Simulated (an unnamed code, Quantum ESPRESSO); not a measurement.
# GdS (Fm-3m): what a setting does to the phonons, part 2 of 4

Which settings are enough for the phonons of GdS (Fm-3m)?

Quantum ESPRESSO 7.5; DFT PBEsol, scalar-relativistic, plane waves, PseudoDojo norm-conserving, 4f in core pseudopotentials.

So far. Step 5 (Linear response at Γ): The acoustic modes at Γ come out as far as 6.2 cm⁻¹ from zero, where they should vanish, a small numerical error. The relaxed cell has a = 5.504 Å (conventional setting).

## (6) Zone-centre analysis

A rigid shift of the crystal must cost nothing, but grids and finite bases break this; the acoustic sum rule is imposed before the matrix is diagonalised again.

dynmat.in reads:

```
 &input
    fildyn='g.dyn',
    asr='simple',
    fileig='dynmat.eig',
 /
```

The run is started by

```sh
$ dynmat.x -in dynmat.in > dynmat.out
```

Output:

```text
[banner, memory and clock lines left out]
Program DYNMAT v.7.5

     Reading Dynamical Matrix from file g.dyn
     ...Force constants read
     ...epsilon and Z* not read (not found on file)
     A direction for q was not specified:TO-LO splitting will be absent

     Polarizability (A^3 units)
     multiply by 1.000000 for Clausius-Mossotti correction
         0.000000    0.000000    0.000000
         0.000000    0.000000    0.000000
         0.000000    0.000000    0.000000

     IR activities are in (D/A)^2/amu units

# mode   [cm-1]    [THz]      IR
    1      0.00    0.0000    0.0000
    2      0.00    0.0000    0.0000
    3      0.00    0.0000    0.0000
    4    282.10    8.4572    0.0000
    5    282.10    8.4572    0.0000
    6    282.10    8.4572    0.0000
```

Read from the output:

- highest optical zone-centre mode (no LO-TO term): 282.1 cm⁻¹
- lowest optical zone-centre mode: 282.1 cm⁻¹

Unit eigenvectors of the mass-weighted matrix after the sum rule; no LO-TO term. The modes at Γ (shares of kinetic energy by element, %):

```
mode  frequency (cm⁻¹)  symmetry  Gd %  S %
   1               0.0  acoustic    83   17
   2               0.0  acoustic    83   17
   3               0.0  acoustic    83   17
   4             282.1       T1u    17   83
   5             282.1       T1u    17   83
   6             282.1       T1u    17   83
```

Displacements in mode 5 (282.1 cm⁻¹), the largest set to 1:
```
Gd1  0.00  0.00 -0.20
S2   0.00  0.00  1.00
```

The rule moves no optical mode by more than 0.3 cm⁻¹.

## (7) Zone-centre response, alpha_mix 0.1

Mixing decides how fast the response converges, and should not change where it ends.

It starts from a fresh copy of the ground state of step 4.

ph.in reads:

```
phonons
 &inputph
    prefix='x',
    outdir='./tmp',
    fildyn='s.dyn',
    tr2_ph=1.0d-18,
    alpha_mix(1)=0.1,
    nmix_ph=8,
    niter_ph=60,
 /
0.000000000 0.000000000 0.000000000
```

The run is started by

```sh
$ OMP_NUM_THREADS=1 mpirun -n 4 ph.x -nk 4 -in ph.in > ph.out
```

Output:

```text
[banners, grids, parts of the stress and lines that vanish by symmetry left out]
[banner, memory and clock lines left out]
Program PHONON v.7.5

[...]
Exchange-correlation= PBESOL
                           (   1   4  10   8   0   0   0)
[...]
kinetic-energy cut-off    =      44.0000  Ry
     charge density cut-off    =     176.0000  Ry
     convergence threshold     =      1.0E-18
[...]
Exchange-correlation= PBESOL
                           (   1   4  10   8   0   0   0)
[...]
q = (   0.0000000   0.0000000   0.0000000 )
     49 Sym.Ops. (with q -> -q+G )
     G cutoff =  482.3595  (  11017 G-vectors)     FFT grid: ( 32, 32, 32)
     number of k points=    72  Marzari-Vanderbilt smearing, width (Ry)=  0.0200
[...]
Mode symmetry, O_h (m-3m)  point group:
[...]
Representation #   1 modes #   1   2   3
[...]
End of self-consistent calculation
     Convergence has been achieved
     Representation #   2 modes #   4   5   6
[...]
End of self-consistent calculation
     Convergence has been achieved
[...]
q = (    0.000000000   0.000000000   0.000000000 )
[...]
freq (    1) =      -0.187547 [THz] =      -6.255891 [cm-1]
     freq (    2) =      -0.187547 [THz] =      -6.255891 [cm-1]
     freq (    3) =      -0.187547 [THz] =      -6.255891 [cm-1]
     freq (    4) =       8.450344 [THz] =     281.873130 [cm-1]
     freq (    5) =       8.450344 [THz] =     281.873130 [cm-1]
     freq (    6) =       8.450344 [THz] =     281.873130 [cm-1]
[...]
Mode symmetry, O_h (m-3m)  point group:
     freq (   1-   3) =         -6.3  [cm-1]   --> T_1u G_15  G_4- I
     freq (   4-   6) =        281.9  [cm-1]   --> T_1u G_15  G_4- I
```

The highest optical mode lies at 281.9 cm⁻¹; 24 response iterations.

## (8) Linear response at Γ, alpha_mix 0.3

It starts from a fresh copy of the ground state of step 4.

Edit ph.in of step 7 so:

```diff
@@ -6,3 +6,3 @@
     tr2_ph=1.0d-18,
-    alpha_mix(1)=0.1,
+    alpha_mix(1)=0.3,
     nmix_ph=8,
```

Output:

```text
[banners, grids, parts of the stress and lines that vanish by symmetry left out]
[banner, memory and clock lines left out]
Program PHONON v.7.5

[...]
Exchange-correlation= PBESOL
                           (   1   4  10   8   0   0   0)
[...]
kinetic-energy cut-off    =      44.0000  Ry
     charge density cut-off    =     176.0000  Ry
     convergence threshold     =      1.0E-18
[...]
Exchange-correlation= PBESOL
                           (   1   4  10   8   0   0   0)
[...]
q = (   0.0000000   0.0000000   0.0000000 )
     49 Sym.Ops. (with q -> -q+G )
     G cutoff =  482.3595  (  11017 G-vectors)     FFT grid: ( 32, 32, 32)
     number of k points=    72  Marzari-Vanderbilt smearing, width (Ry)=  0.0200
[...]
Mode symmetry, O_h (m-3m)  point group:
[...]
Representation #   1 modes #   1   2   3
[...]
End of self-consistent calculation
     Convergence has been achieved
     Representation #   2 modes #   4   5   6
[...]
End of self-consistent calculation
     Convergence has been achieved
[...]
q = (    0.000000000   0.000000000   0.000000000 )
[...]
freq (    1) =      -0.187416 [THz] =      -6.251528 [cm-1]
     freq (    2) =      -0.187416 [THz] =      -6.251528 [cm-1]
     freq (    3) =      -0.187416 [THz] =      -6.251528 [cm-1]
     freq (    4) =       8.450335 [THz] =     281.872834 [cm-1]
     freq (    5) =       8.450335 [THz] =     281.872834 [cm-1]
     freq (    6) =       8.450335 [THz] =     281.872834 [cm-1]
[...]
Mode symmetry, O_h (m-3m)  point group:
     freq (   1-   3) =         -6.3  [cm-1]   --> T_1u G_15  G_4- I
     freq (   4-   6) =        281.9  [cm-1]   --> T_1u G_15  G_4- I
```

The highest optical mode lies at 281.9 cm⁻¹, +0.0 from the run before; 20 response iterations.

## (9) Linear response at Γ, alpha_mix 0.5

It starts from a fresh copy of the ground state of step 4.

Edit ph.in of step 8 so:

```diff
@@ -6,3 +6,3 @@
     tr2_ph=1.0d-18,
-    alpha_mix(1)=0.3,
+    alpha_mix(1)=0.5,
     nmix_ph=8,
```

Output:

```text
[banners, grids, parts of the stress and lines that vanish by symmetry left out]
[banner, memory and clock lines left out]
Program PHONON v.7.5

[...]
Exchange-correlation= PBESOL
                           (   1   4  10   8   0   0   0)
[...]
kinetic-energy cut-off    =      44.0000  Ry
     charge density cut-off    =     176.0000  Ry
     convergence threshold     =      1.0E-18
[...]
Exchange-correlation= PBESOL
                           (   1   4  10   8   0   0   0)
[...]
q = (   0.0000000   0.0000000   0.0000000 )
     49 Sym.Ops. (with q -> -q+G )
     G cutoff =  482.3595  (  11017 G-vectors)     FFT grid: ( 32, 32, 32)
     number of k points=    72  Marzari-Vanderbilt smearing, width (Ry)=  0.0200
[...]
Mode symmetry, O_h (m-3m)  point group:
[...]
Representation #   1 modes #   1   2   3
[...]
End of self-consistent calculation
     Convergence has been achieved
     Representation #   2 modes #   4   5   6
[...]
End of self-consistent calculation
     Convergence has been achieved
[...]
q = (    0.000000000   0.000000000   0.000000000 )
[...]
freq (    1) =      -0.187201 [THz] =      -6.244361 [cm-1]
     freq (    2) =      -0.187201 [THz] =      -6.244361 [cm-1]
     freq (    3) =      -0.187201 [THz] =      -6.244361 [cm-1]
     freq (    4) =       8.450316 [THz] =     281.872195 [cm-1]
     freq (    5) =       8.450316 [THz] =     281.872195 [cm-1]
     freq (    6) =       8.450316 [THz] =     281.872195 [cm-1]
[...]
Mode symmetry, O_h (m-3m)  point group:
     freq (   1-   3) =         -6.2  [cm-1]   --> T_1u G_15  G_4- I
     freq (   4-   6) =        281.9  [cm-1]   --> T_1u G_15  G_4- I
```

The highest optical mode lies at 281.9 cm⁻¹, +0.0 from the run before; 16 response iterations.

## (10) Linear response at Γ, alpha_mix 0.7

It starts from a fresh copy of the ground state of step 4.

Edit ph.in of step 9 so:

```diff
@@ -6,3 +6,3 @@
     tr2_ph=1.0d-18,
-    alpha_mix(1)=0.5,
+    alpha_mix(1)=0.7,
     nmix_ph=8,
```

Output:

```text
[banners, grids, parts of the stress and lines that vanish by symmetry left out]
[banner, memory and clock lines left out]
Program PHONON v.7.5

[...]
Exchange-correlation= PBESOL
                           (   1   4  10   8   0   0   0)
[...]
kinetic-energy cut-off    =      44.0000  Ry
     charge density cut-off    =     176.0000  Ry
     convergence threshold     =      1.0E-18
[...]
Exchange-correlation= PBESOL
                           (   1   4  10   8   0   0   0)
[...]
q = (   0.0000000   0.0000000   0.0000000 )
     49 Sym.Ops. (with q -> -q+G )
     G cutoff =  482.3595  (  11017 G-vectors)     FFT grid: ( 32, 32, 32)
     number of k points=    72  Marzari-Vanderbilt smearing, width (Ry)=  0.0200
[...]
Mode symmetry, O_h (m-3m)  point group:
[...]
Representation #   1 modes #   1   2   3
[...]
End of self-consistent calculation
     Convergence has been achieved
     Representation #   2 modes #   4   5   6
[...]
End of self-consistent calculation
     Convergence has been achieved
[...]
q = (    0.000000000   0.000000000   0.000000000 )
[...]
freq (    1) =      -0.187390 [THz] =      -6.250650 [cm-1]
     freq (    2) =      -0.187390 [THz] =      -6.250650 [cm-1]
     freq (    3) =      -0.187390 [THz] =      -6.250650 [cm-1]
     freq (    4) =       8.450334 [THz] =     281.872803 [cm-1]
     freq (    5) =       8.450334 [THz] =     281.872803 [cm-1]
     freq (    6) =       8.450334 [THz] =     281.872803 [cm-1]
[...]
Mode symmetry, O_h (m-3m)  point group:
     freq (   1-   3) =         -6.3  [cm-1]   --> T_1u G_15  G_4- I
     freq (   4-   6) =        281.9  [cm-1]   --> T_1u G_15  G_4- I
```

The highest optical mode lies at 281.9 cm⁻¹, +0.0 from the run before; 16 response iterations.

## (11) Linear response at Γ, alpha_mix 0.9

It starts from a fresh copy of the ground state of step 4.

Edit ph.in of step 10 so:

```diff
@@ -6,3 +6,3 @@
     tr2_ph=1.0d-18,
-    alpha_mix(1)=0.7,
+    alpha_mix(1)=0.9,
     nmix_ph=8,
```

Output:

```text
[banners, grids, parts of the stress and lines that vanish by symmetry left out]
[banner, memory and clock lines left out]
Program PHONON v.7.5

[...]
Exchange-correlation= PBESOL
                           (   1   4  10   8   0   0   0)
[...]
kinetic-energy cut-off    =      44.0000  Ry
     charge density cut-off    =     176.0000  Ry
     convergence threshold     =      1.0E-18
[...]
Exchange-correlation= PBESOL
                           (   1   4  10   8   0   0   0)
[...]
q = (   0.0000000   0.0000000   0.0000000 )
     49 Sym.Ops. (with q -> -q+G )
     G cutoff =  482.3595  (  11017 G-vectors)     FFT grid: ( 32, 32, 32)
     number of k points=    72  Marzari-Vanderbilt smearing, width (Ry)=  0.0200
[...]
Mode symmetry, O_h (m-3m)  point group:
[...]
Representation #   1 modes #   1   2   3
[...]
End of self-consistent calculation
     Convergence has been achieved
     Representation #   2 modes #   4   5   6
[...]
End of self-consistent calculation
     Convergence has been achieved
[...]
q = (    0.000000000   0.000000000   0.000000000 )
[...]
freq (    1) =      -0.187205 [THz] =      -6.244477 [cm-1]
     freq (    2) =      -0.187205 [THz] =      -6.244477 [cm-1]
     freq (    3) =      -0.187205 [THz] =      -6.244477 [cm-1]
     freq (    4) =       8.450330 [THz] =     281.872669 [cm-1]
     freq (    5) =       8.450330 [THz] =     281.872669 [cm-1]
     freq (    6) =       8.450330 [THz] =     281.872669 [cm-1]
[...]
Mode symmetry, O_h (m-3m)  point group:
     freq (   1-   3) =         -6.2  [cm-1]   --> T_1u G_15  G_4- I
     freq (   4-   6) =        281.9  [cm-1]   --> T_1u G_15  G_4- I
```

The highest optical mode lies at 281.9 cm⁻¹, +0.0 from the run before; 14 response iterations.

## (12) The series together: alpha_mix

No sum rule. Series, by row:

```
alpha_mix  mode 1 (cm⁻¹)  mode 2 (cm⁻¹)  mode 3 (cm⁻¹)  mode 4 (cm⁻¹)  mode 5 (cm⁻¹)  mode 6 (cm⁻¹)  pressure (GPa)
      0.1          -6.26          -6.26          -6.26          281.9          281.9          281.9           -0.15
      0.3          -6.25          -6.25          -6.25          281.9          281.9          281.9           -0.15
      0.5          -6.24          -6.24          -6.24          281.9          281.9          281.9           -0.15
      0.7          -6.25          -6.25          -6.25          281.9          281.9          281.9           -0.15
      0.9          -6.24          -6.24          -6.24          281.9          281.9          281.9           -0.15
```

## (13) Self-consistent run for the response, ecutrho 176 Ry

The density cutoff sets the real-space grid. Four times the wave cutoff is exact for the density of norm-conserving files; finer grids help exchange and correlation, core corrections and augmentation charges.

scf.in reads:

```
 &control
    calculation='scf',
    prefix='x',
    outdir='./tmp',
    pseudo_dir='./pseudo',
    tprnfor=.true.,
    tstress=.true.,
 /
 &system
    ibrav=2,
    celldm(1)=10.40181137,
    nat=2,
    ntyp=2,
    ecutwfc=44.0,
    input_dft='pbesol',
    occupations='smearing',
    smearing='mv',
    degauss=0.02,
 /
 &electrons
    conv_thr=1.0d-12,
    mixing_beta=0.7,
    electron_maxstep=100,
 /
ATOMIC_SPECIES
 Gd    157.2500  Gd.upf
 S      32.0600  S.upf
ATOMIC_POSITIONS crystal
 Gd     0.000000000   0.000000000   0.000000000
 S      0.500000000   0.500000000   0.500000000
K_POINTS automatic
 12 12 12 0 0 0
```

The run is started by

```sh
$ OMP_NUM_THREADS=1 mpirun -n 4 pw.x -nk 4 -in scf.in > scf.out
```

Output:

```text
[banners, grids, parts of the stress and lines that vanish by symmetry left out]
[banner, memory and clock lines left out]
Program PWSCF v.7.5

[...]
Exchange-correlation= PBESOL
                           (   1   4  10   8   0   0   0)
[...]
kinetic-energy cutoff     =      44.0000  Ry
     charge density cutoff     =     176.0000  Ry
     scf convergence threshold =      1.0E-12
[...]
Exchange-correlation= PBESOL
                           (   1   4  10   8   0   0   0)
[...]
48 Sym. Ops., with inversion, found
[...]
number of k points=    72  Marzari-Vanderbilt smearing, width (Ry)=  0.0200
[...]
c_bands:  1 eigenvalues not converged
     c_bands:  1 eigenvalues not converged
[...]
End of self-consistent calculation
[...]
the Fermi energy is    12.8375 ev
!    total energy              =    -105.37630933 Ry
[...]
convergence has been achieved in  21 iterations
[...]
atom    1 type  1   force =     0.00000000    0.00000000    0.00000000
     atom    2 type  2   force =     0.00000000    0.00000000    0.00000000
     Total force =     0.000000     Total SCF correction =     0.000000
[...]
total   stress  (Ry/bohr**3)                   (kbar)     P=       -1.54
[...]
XML data file, charge density, pseudopotentials, collected wavefunctions
```

## (14) Linear response at Γ, ecutrho 176 Ry

It starts from a fresh copy of the ground state of step 13.

Edit ph.in of step 11 so:

```diff
@@ -6,5 +6,4 @@
     tr2_ph=1.0d-18,
-    alpha_mix(1)=0.9,
+    alpha_mix(1)=0.4,
     nmix_ph=8,
-    niter_ph=60,
  /
```

The run is started by

```sh
$ OMP_NUM_THREADS=1 mpirun -n 4 ph.x -nk 4 -in ph.in > ph.out
```

Output:

```text
[banners, grids, parts of the stress and lines that vanish by symmetry left out]
[banner, memory and clock lines left out]
Program PHONON v.7.5

[...]
Exchange-correlation= PBESOL
                           (   1   4  10   8   0   0   0)
[...]
kinetic-energy cut-off    =      44.0000  Ry
     charge density cut-off    =     176.0000  Ry
     convergence threshold     =      1.0E-18
[...]
Exchange-correlation= PBESOL
                           (   1   4  10   8   0   0   0)
[...]
q = (   0.0000000   0.0000000   0.0000000 )
     49 Sym.Ops. (with q -> -q+G )
     G cutoff =  482.3595  (  11017 G-vectors)     FFT grid: ( 32, 32, 32)
     number of k points=    72  Marzari-Vanderbilt smearing, width (Ry)=  0.0200
[...]
Mode symmetry, O_h (m-3m)  point group:
[...]
Representation #   1 modes #   1   2   3
[...]
End of self-consistent calculation
     Convergence has been achieved
     Representation #   2 modes #   4   5   6
[...]
End of self-consistent calculation
     Convergence has been achieved
[...]
q = (    0.000000000   0.000000000   0.000000000 )
[...]
freq (    1) =      -0.187266 [THz] =      -6.246529 [cm-1]
     freq (    2) =      -0.187266 [THz] =      -6.246529 [cm-1]
     freq (    3) =      -0.187266 [THz] =      -6.246529 [cm-1]
     freq (    4) =       8.450321 [THz] =     281.872373 [cm-1]
     freq (    5) =       8.450321 [THz] =     281.872373 [cm-1]
     freq (    6) =       8.450321 [THz] =     281.872373 [cm-1]
[...]
Mode symmetry, O_h (m-3m)  point group:
     freq (   1-   3) =         -6.2  [cm-1]   --> T_1u G_15  G_4- I
     freq (   4-   6) =        281.9  [cm-1]   --> T_1u G_15  G_4- I
```

The highest optical mode lies at 281.9 cm⁻¹.

## (15) Ground state, ecutrho 264 Ry

Edit scf.in of step 13 so:

```diff
@@ -14,2 +14,3 @@
     ecutwfc=44.0,
+    ecutrho=264.0,
     input_dft='pbesol',
```

The run is started by

```sh
$ OMP_NUM_THREADS=1 mpirun -n 4 pw.x -nk 4 -in scf.in > scf.out
```

Output:

```text
[banners, grids, parts of the stress and lines that vanish by symmetry left out]
[banner, memory and clock lines left out]
Program PWSCF v.7.5

[...]
Exchange-correlation= PBESOL
                           (   1   4  10   8   0   0   0)
[...]
kinetic-energy cutoff     =      44.0000  Ry
     charge density cutoff     =     264.0000  Ry
     scf convergence threshold =      1.0E-12
[...]
Exchange-correlation= PBESOL
                           (   1   4  10   8   0   0   0)
[...]
48 Sym. Ops., with inversion, found
[...]
number of k points=    72  Marzari-Vanderbilt smearing, width (Ry)=  0.0200
[...]
c_bands:  1 eigenvalues not converged
     c_bands:  1 eigenvalues not converged
[...]
End of self-consistent calculation
[...]
the Fermi energy is    12.8375 ev
!    total energy              =    -105.37630930 Ry
[...]
convergence has been achieved in  14 iterations
[...]
atom    1 type  1   force =    -0.00000000   -0.00000000    0.00000000
     atom    2 type  2   force =    -0.00000000   -0.00000000   -0.00000000
     Total force =     0.000000     Total SCF correction =     0.000000
[...]
total   stress  (Ry/bohr**3)                   (kbar)     P=       -1.54
[...]
XML data file, charge density, pseudopotentials, collected wavefunctions
```

## (16) Linear response at Γ, ecutrho 264 Ry

It starts from a fresh copy of the ground state of step 15.

ph.in is that of step 14.

The run is started by

```sh
$ OMP_NUM_THREADS=1 mpirun -n 4 ph.x -nk 4 -in ph.in > ph.out
```

Output:

```text
[banners, grids, parts of the stress and lines that vanish by symmetry left out]
[banner, memory and clock lines left out]
Program PHONON v.7.5

[...]
Exchange-correlation= PBESOL
                           (   1   4  10   8   0   0   0)
[...]
kinetic-energy cut-off    =      44.0000  Ry
     charge density cut-off    =     264.0000  Ry
     convergence threshold     =      1.0E-18
[...]
Exchange-correlation= PBESOL
                           (   1   4  10   8   0   0   0)
[...]
q = (   0.0000000   0.0000000   0.0000000 )
     49 Sym.Ops. (with q -> -q+G )
     G cutoff =  723.5393  (  20275 G-vectors)     FFT grid: ( 40, 40, 40)
     G cutoff =  482.3595  (  11017 G-vectors)  smooth grid: ( 32, 32, 32)
     number of k points=    72  Marzari-Vanderbilt smearing, width (Ry)=  0.0200
[...]
Mode symmetry, O_h (m-3m)  point group:
[...]
Representation #   1 modes #   1   2   3
[...]
End of self-consistent calculation
     Convergence has been achieved
     Representation #   2 modes #   4   5   6
[...]
End of self-consistent calculation
     Convergence has been achieved
[...]
q = (    0.000000000   0.000000000   0.000000000 )
[...]
freq (    1) =      -0.133317 [THz] =      -4.446971 [cm-1]
     freq (    2) =      -0.133317 [THz] =      -4.446971 [cm-1]
     freq (    3) =      -0.133317 [THz] =      -4.446971 [cm-1]
     freq (    4) =       8.453635 [THz] =     281.982908 [cm-1]
     freq (    5) =       8.453635 [THz] =     281.982908 [cm-1]
     freq (    6) =       8.453635 [THz] =     281.982908 [cm-1]
[...]
Mode symmetry, O_h (m-3m)  point group:
     freq (   1-   3) =         -4.4  [cm-1]   --> T_1u G_15  G_4- I
     freq (   4-   6) =        282.0  [cm-1]   --> T_1u G_15  G_4- I
```

The highest optical mode lies at 282.0 cm⁻¹, +0.1 from the run before.

[end of part 2 of 4]

[Host names and launcher messages were left out of these logs when they were recorded.]

[Logs are printed without paths, hosts, clocks, repeated set-up lines and the standing remarks that a program may print on its own settings, such as how far it seeks lower states.]

[Hosts, paths, dates, database ids (printed as entryN), source tags and the programs' standing remarks are cut or masked in the printed files.]
